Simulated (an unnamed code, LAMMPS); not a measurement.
# A vacancy of O at several sites of amorphous SiO1.7 (154 atoms): runs compared

Aim: make a vacancy of O at several sites of amorphous SiO1.7 (154 atoms), relax each, and compare their energies.

Computed with the unnamed code: Kohn-Sham DFT, PBE, PAW (set soft_1), plane waves.

### 1. The cell as built

The cell holds 154 atoms: 57 Si and 97 O. Its edges and angles: a = 13.312 Å, b = 13.312 Å, c = 13.312 Å, α = 90.0°, β = 90.0°, γ = 90.0°. 154 atoms (57 Si, 97 O) placed at random at 2.22 g/cm³, melted at 5000 K for 10 ps at fixed volume with the Tersoff Si-O potential (Munetoh et al., Comput. Mater. Sci. 39, 334 (2007)). Quenched from 5000 K to 100 K at 30 K/ps and fixed volume, held 5 ps.

Limits known from the start: The quench rate of 30 K/ps is many orders above laboratory rates, so the cell is likely richer in defects and strain than a real sample. The network of bonds at the start is that of the classical potential that made the cell, and needn't be the one that DFT or experiment would give. The Brillouin zone is sampled at Γ only, in a cell whose shortest periodic width is 13 Å.

### 2. The reference run

The reference is a single point at the end of the relaxation.

Every defect cell starts from the geometry of this run and is relaxed in the fixed cell.

Its input, with most atom lines left out:

```yaml
crystal:
  lattice:
    - [13.3125, 0.0, 0.0]
    - [0.0, 13.3125, 0.0]
    - [0.0, 0.0, 13.3125]
  atoms:
    - { symbol: Si, position: [0.51868, 0.64795, 0.00798] }
    - { symbol: Si, position: [0.36181, 0.13731, 0.34784] }
    - { symbol: Si, position: [0.42757, 0.3103, 0.04629] }
    - { symbol: Si, position: [0.02228, 0.70727, 0.58437] }
    - { symbol: Si, position: [0.20285, 0.3893, 0.39625] }
    - { symbol: Si, position: [0.69835, 0.94722, 0.13925] }
    - { symbol: Si, position: [0.06187, 0.89379, 0.91067] }
    [... atom lines 8 to 154 left out ...]
kpoints:
  mp_grid: { grid: [1, 1, 1] }
hamiltonian:
  xc: pbe
  pseudopotentials: { kind: paw, paw: { folder: soft_1 } }
scf:
  occupations: { method: gaussian, width: 0.05 }
output:
  forces: true
  stress: true
  populations: true
  dos:
    method: { smearing: { sigma: 0.1 } }
    de: 0.1
    projected: { site_lists: { O: [O], Si: [Si] } }
  eigenvalues: true
  write_density: true
  write_potential: true
  volumetric_format: npy
  elf: true
```

| Item | Value |
| --- | --- |
| free energy per atom | -593.5632 eV/atom |
| r.m.s. force component | 0.00699 eV/Å |
| pressure | -1.143 GPa |

Filled and empty levels are parted by 1.18 eV (at Γ alone); a semilocal functional tends to put such gaps too low. In a disordered cell it changes from sample to sample, and tail or defect levels can set it.

### 3. The runs

Each row is one run, on 4 threads of Intel Xeon Platinum 8488C (Sapphire Rapids), shared host. The free energy is the program's total, comparable only between runs with the same functional, potentials and atoms.

| run | atoms | outcome | ionic steps, all passes | free energy (eV) | time | host memory (GiB) |
| --- | --- | --- | --- | --- | --- | --- |
| Single point at the start | 154 | converged | - | -91336.871 | 55 s | 3.3 |
| Relaxation | 154 | converged | 38 | -91408.735 | 18 min | 3.4 |
| Single point at the relaxed geometry | 154 | converged | - | -91408.735 | 61 s | 3.4 |
| Vacancy of O, site O154 | 153 | converged | 12 | -90838.997 | 7.1 min | 3.4 |
| Vacancy of O, site O89 | 153 | converged | 69 | -90843.030 | 34 min | 3.4 |
| Vacancy of O, site O149 | 153 | converged | 37 | -90839.701 | 15 min | 3.4 |
| Vacancy of O, site O68 | 153 | converged | 7 | -90838.359 | 3 min | 3.4 |
| Vacancy of O, site O101 | 153 | converged | 9 | -90839.111 | 3.9 min | 3.4 |

In some runs the program notes that the exchange-correlation potential is rough where the density is thin.

The surroundings of site O89, the cheapest one, after relaxation: 10 atoms, nearest first, with positions taken from that point. Atoms keep their numbers of the cell before the removal, where the removed atom was number 89.

| atom | x | y | z | distance (Å) |
| --- | --- | --- | --- | --- |
| O138 | -0.44 | 0.79 | 0.24 | 0.94 |
| Si2 | -1.44 | -0.53 | 0.12 | 1.54 |
| Si34 | 0.63 | 1.49 | 1.24 | 2.04 |
| Si46 | -0.03 | -1.85 | -1.38 | 2.30 |
| O74 | 2.16 | 1.27 | 0.65 | 2.59 |
| O71 | -1.64 | -1.46 | 1.46 | 2.64 |
| O137 | 0.34 | 0.72 | 2.64 | 2.76 |
| O109 | 1.56 | -2.22 | -1.00 | 2.89 |
| O107 | -2.95 | 0.15 | -0.15 | 2.96 |
| O108 | 0.02 | -1.04 | -2.80 | 2.99 |

### 4. The sites compared

All these cells hold the same atoms, so their energies can be compared with no chemical potential.

| site | neighbours | mean distance (Å) | atoms within 6 Å | energy over the best site (eV) | before relaxation (eV) | gain on relaxing (eV) |
| --- | --- | --- | --- | --- | --- | --- |
| O89 | Si3 | 1.84 | 62 | 0.00 | 1.01 | 5.76 |
| O149 | Si2 | 1.64 | 63 | 3.33 | 0.51 | 1.92 |
| O101 | Si2 | 1.66 | 51 | 3.92 | 0.00 | 0.83 |
| O154 | Si2 | 1.65 | 56 | 4.03 | 0.22 | 0.94 |
| O68 | Si2 | 1.67 | 61 | 4.67 | 0.22 | 0.30 |

Neighbours are those of the relaxed host within 2.16 Å (O-Si); other pairs aren't counted.

### 5. What came out

The cheapest site is O89 (3 neighbours, Si3); the dearest, O68 (2 neighbours, Si2), costs 4.7 eV more. By coordination the energies over the best site are 3.33 to 4.67 eV with 2 neighbours and 0.00 eV with 3 neighbours. The chemistry differs between sites, which can decide the order more than coordination does: at O89 O moved to within 0.9 Å of the empty place; at O154 Si moved to within 1.1 Å of the empty place. At O89 (largest move 2.5 Å) other atoms changed place, so the end state is more than the plain defect. Relaxation changes the order: the best site before relaxing was O101.

**Limits.** Defects are neutral and interact with their images. The defect cells ran without spin polarisation, so cut bonds can't carry moments. In a disordered cell the relaxation can also rearrange atoms far from the site. Only 5 of the 97 O sites were tried; unless symmetry makes the others alike to these, a cheaper one may exist.

The DFT runs together took 83 min of wall time.

[Logs are printed without paths, hosts, clocks, repeated set-up lines and the standing remarks that a program may print on its own settings, such as how far it seeks lower states.]

[Hosts, paths, dates, database ids (printed as entryN), source tags and the programs' standing remarks are cut or masked in the printed files.]
